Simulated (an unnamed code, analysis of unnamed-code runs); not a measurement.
# N3VH centre in diamond: local vibrational mode against experiment, part 2 of 2

How near does this set-up come to the measured local vibrational mode? Subject: N3VH centre in diamond. Set-up: HSE06, 32-site cell, PBE lattice, 420 eV, k: the zone centre alone. The model is a cell of 32 host atoms with 1 site emptied, N put on another atom's site, N put on another atom's site, N put on another atom's site and H put in between. The frequencies come from force constants among the defect atom and its neighbours, with the masses of the isotopes named. Exact exchange opens the gap, stiffens bonds and lessens the self-interaction error, at many times the cost.

unnamed code; HSE06, 32-site cell, PBE lattice, 420 eV, k: the zone centre alone.

So far. Step 2 (Relaxation, charge 0): Neighbours of the added atoms: H32: C31 1.06, N22 1.98, N25 1.98 Å.

## Step 3: Local vibrational modes

A local mode lives on the defect and the atoms next to it, so only the sites listed in the input are displaced, which costs far fewer SCF runs than the whole cell would.

This step: plane-wave PAW DFT, HSE06; finite-displacement force constants among the atoms nearest to a defect, the others at rest.

Input file modes/input.yaml:

```yaml
crystal:
  lattice:
    - [-3.57158176, 3.57158176, 3.57158176]
    - [3.57158176, -3.57158176, 3.57158176]
    - [3.57158176, 3.57158176, -3.57158176]
  atoms:
    - { symbol: C, position: [-2.9965e-05, 0.00055545, 0.499601291] }
    - { symbol: C, position: [0.001546143, 0.25886538, 0.258042078] }
    - { symbol: C, position: [-3.0117e-05, 0.500424085, -0.000268091] }
    - { symbol: C, position: [0.002592601, 0.755868078, 0.755044342] }
    - { symbol: C, position: [0.258279446, 0.002130664, 0.258041337] }
    - { symbol: C, position: [0.258280288, 0.258864981, 0.001307323] }
    - { symbol: C, position: [0.243112187, 0.499586914, 0.741551517] }
    - { symbol: C, position: [0.243112222, 0.742375262, 0.498763188] }
    - { symbol: C, position: [0.499839642, 0.00055584, -0.000268252] }
    - { symbol: C, position: [0.499002136, 0.243697704, 0.741552375] }
    - { symbol: C, position: [0.499002253, 0.7423761, 0.242874171] }
    - { symbol: C, position: [0.755282703, 0.003178106, 0.755044252] }
    - { symbol: C, position: [0.741790312, 0.243697936, 0.498763736] }
    - { symbol: C, position: [0.741789965, 0.499586771, 0.242874159] }
    - { symbol: C, position: [0.755282932, 0.75586872, 0.002354854] }
    - { symbol: C, position: [0.00638311, 0.006968532, 0.256966858] }
    - { symbol: C, position: [0.006383077, 0.25778946, 0.006144581] }
    - { symbol: C, position: [-0.004784967, 0.500187513, 0.750637138] }
    - { symbol: C, position: [-0.004785582, 0.751460043, 0.499362934] }
    - { symbol: C, position: [0.257204691, 0.006967956, 0.006144807] }
    - { symbol: C, position: [0.24876704, 0.249352506, 0.741644468] }
    - { symbol: "N", position: [0.224480784, 0.500414757, 0.499591241] }
    - { symbol: C, position: [0.248766991, 0.742467799, 0.248528213] }
    - { symbol: C, position: [0.499601294, -0.004200317, 0.750636014] }
    - { symbol: "N", position: [0.499828635, 0.225063837, 0.499591106] }
    - { symbol: "N", position: [0.499829127, 0.50041501, 0.224241386] }
    - { symbol: C, position: [0.499601182, 0.751460289, -0.005024251] }
    - { symbol: C, position: [0.750875033, -0.00419973, 0.499363403] }
    - { symbol: C, position: [0.741883568, 0.249352489, 0.248529231] }
    - { symbol: C, position: [0.750875167, 0.500187438, -0.005022875] }
    - { symbol: C, position: [0.76585479, 0.766440394, 0.765616556] }
    - { symbol: H, position: [0.594055735, 0.594640355, 0.593818103] }
basis:
  ecutwfc: 420
  xc_grid: 2
hamiltonian:
  xc: hse06
kpoints:
  mp_grid: { grid: [1, 1, 1] }
scf:
  occupations: { method: fermi_dirac, width: 0.01 }
  max_iter: 120
output: {}
checkpoint:
  read: "../relax.run"
phonons:
  supercell: [1, 1, 1]
  displaced_sites: [30, 31]
```

The run is started by

```console
dft run input.yaml --threads 2 --pin off --max-ram 3768MiB --backend cpu --events-out ev --progress --plain --runs-dir out
```

Numbers of over 12 decimals in the logs are rounded to 6 here.

The program printed:

```text
[...]
Warning: the atoms were moved onto the symmetric positions of the space group found under crystal.symmetry.tolerance 1.0e-5 (fractional; [...]
Warning: basis.xc_grid 2: finite-displacement phonons take 3 at the least, and a number is run as typed, so the frequencies can be off [figures from the program's tests cut]. [...]
Warning: checkpoint.read: the run can stay near the saved state's solution: 2 site(s) moved relative to the saved geometry (max |Δs| = 1.101e-6 fractional); [...]
[...]
Crystal: 32 atoms, lattice volume = 182.239 Å³
Basis set: ecut = 420 eV, 3559 PW (Γ), exchange–correlation on 90×90×90 points (8 copies of the dense FFT grid, shifted against one another)
Bands: 96, of which v1, the nominal top of the filled ones, is band 64 counted from 1 (63 counted from 0)
Symmetry: 6 space group operations
k-points: 1
[...]
max |Σ_I F_I| component: 1.53e-6 eV/Å
--- Band table (eV) ---
[...]
--- Phonons: 4 displaced members + reference (amplitude 0.0025 Å, Σ member SCF iterations 44) ---
  symmetry images taken by strict's conditions (phonons.symmetry_images: auto; settled by no image being taken that strict refuses)
  force constants formed among 2 of 32 sites (C 30, H 31); the other 30 at rest. The modes move the named sites alone.
  the frequencies, the zero-point energy and the sums are of the block with the acoustic sum rule laid on its rows. Row sums over every site: 1.8e-4 eV/Å² at the most
  transpose residual: 3.7e-5 eV/Å²
  largest component of a force at the reference: 6.0e-4 eV/Å on a named site, 2.0e-3 eV/Å on a site at rest
  frequencies among the named sites at Γ of the cell (cm⁻¹): 875.48 984.67 984.67 1401.13 1401.13 3345.27
  unstable modes among the named sites: 0
  frequencies as built, with no sum rule (cm⁻¹): 875.48 984.67 984.67 1401.13 1401.13 3345.28
  zero-point energy: 0.557456 eV/cell   skipped modes (ω ≤ 0): 0
  not written: the harmonic force-constant file, the file of eigenvectors (these modes' are written with the force constants), the density of states and the dispersion, which are of every site
[key lines of the parts left out:]
Free energy (F): -8184.485770 eV
Fermi energy:    15.052474 eV
```

Wall time 25 s (2 threads of Intel Xeon Platinum 8559C (Emerald Rapids), shared host); peak memory 0.62 GiB.

Reading the cycles: dr2 is the Hartree energy of the density residual (eV), the measure of convergence; HF is the Harris–Foulkes estimate of the energy, which meets the free energy F at convergence.

This step gave:

```yaml
free_energy: -8184.4858 eV
```

The modes with the largest weight on the probed atoms (the light atom of a pair), for the masses of each isotope. Modes of the displaced atoms (local only where they lie over the host's phonons):

| isotopes | mode (cm⁻¹) | share of the defect atoms |
| --- | --- | --- |
| H | 3346 | 0.925 |
| H | 1401 | 0.819 |
| H | 1401 | 0.819 |

## Step 4: Outcome

| Property | Result |
| --- | --- |
| distance from the defect atom to its nearest neighbour | 1.063 Å |
| C-H stretch, 1H | 3346 cm⁻¹ |
| C-H bend, 1H | 1401 cm⁻¹ |
| time of the whole chain | 50 s on 2 threads |

In words: C-H stretch, 1H: computed 3346 cm⁻¹, measured 3107 cm⁻¹; 239 cm⁻¹ (8 %) above the measurement. C-H bend, 1H: computed 1401 cm⁻¹, measured 1405 cm⁻¹; 4 cm⁻¹ (0 %) below the measurement. The computed value is harmonic, while the measured line is the anharmonic fundamental, which for X–H stretches usually lies a few per cent lower. Only the named neighbours move, so modes near the host's band are approximate. Limits: the zone centre alone is a coarse sampling for this cell; the periodic copies of the defect are only 6.2 Å apart.

[Logs are printed without paths, hosts, clocks, repeated set-up lines and the standing remarks that a program may print on its own settings, such as how far it seeks lower states.]

[Hosts, paths, dates, database ids (printed as entryN), source tags and the programs' standing remarks are cut or masked in the printed files.]

[For some hosts the program warned that the k-mesh of the response run may be too coarse for force constants and the static dielectric constant; such warnings are not shown here.]
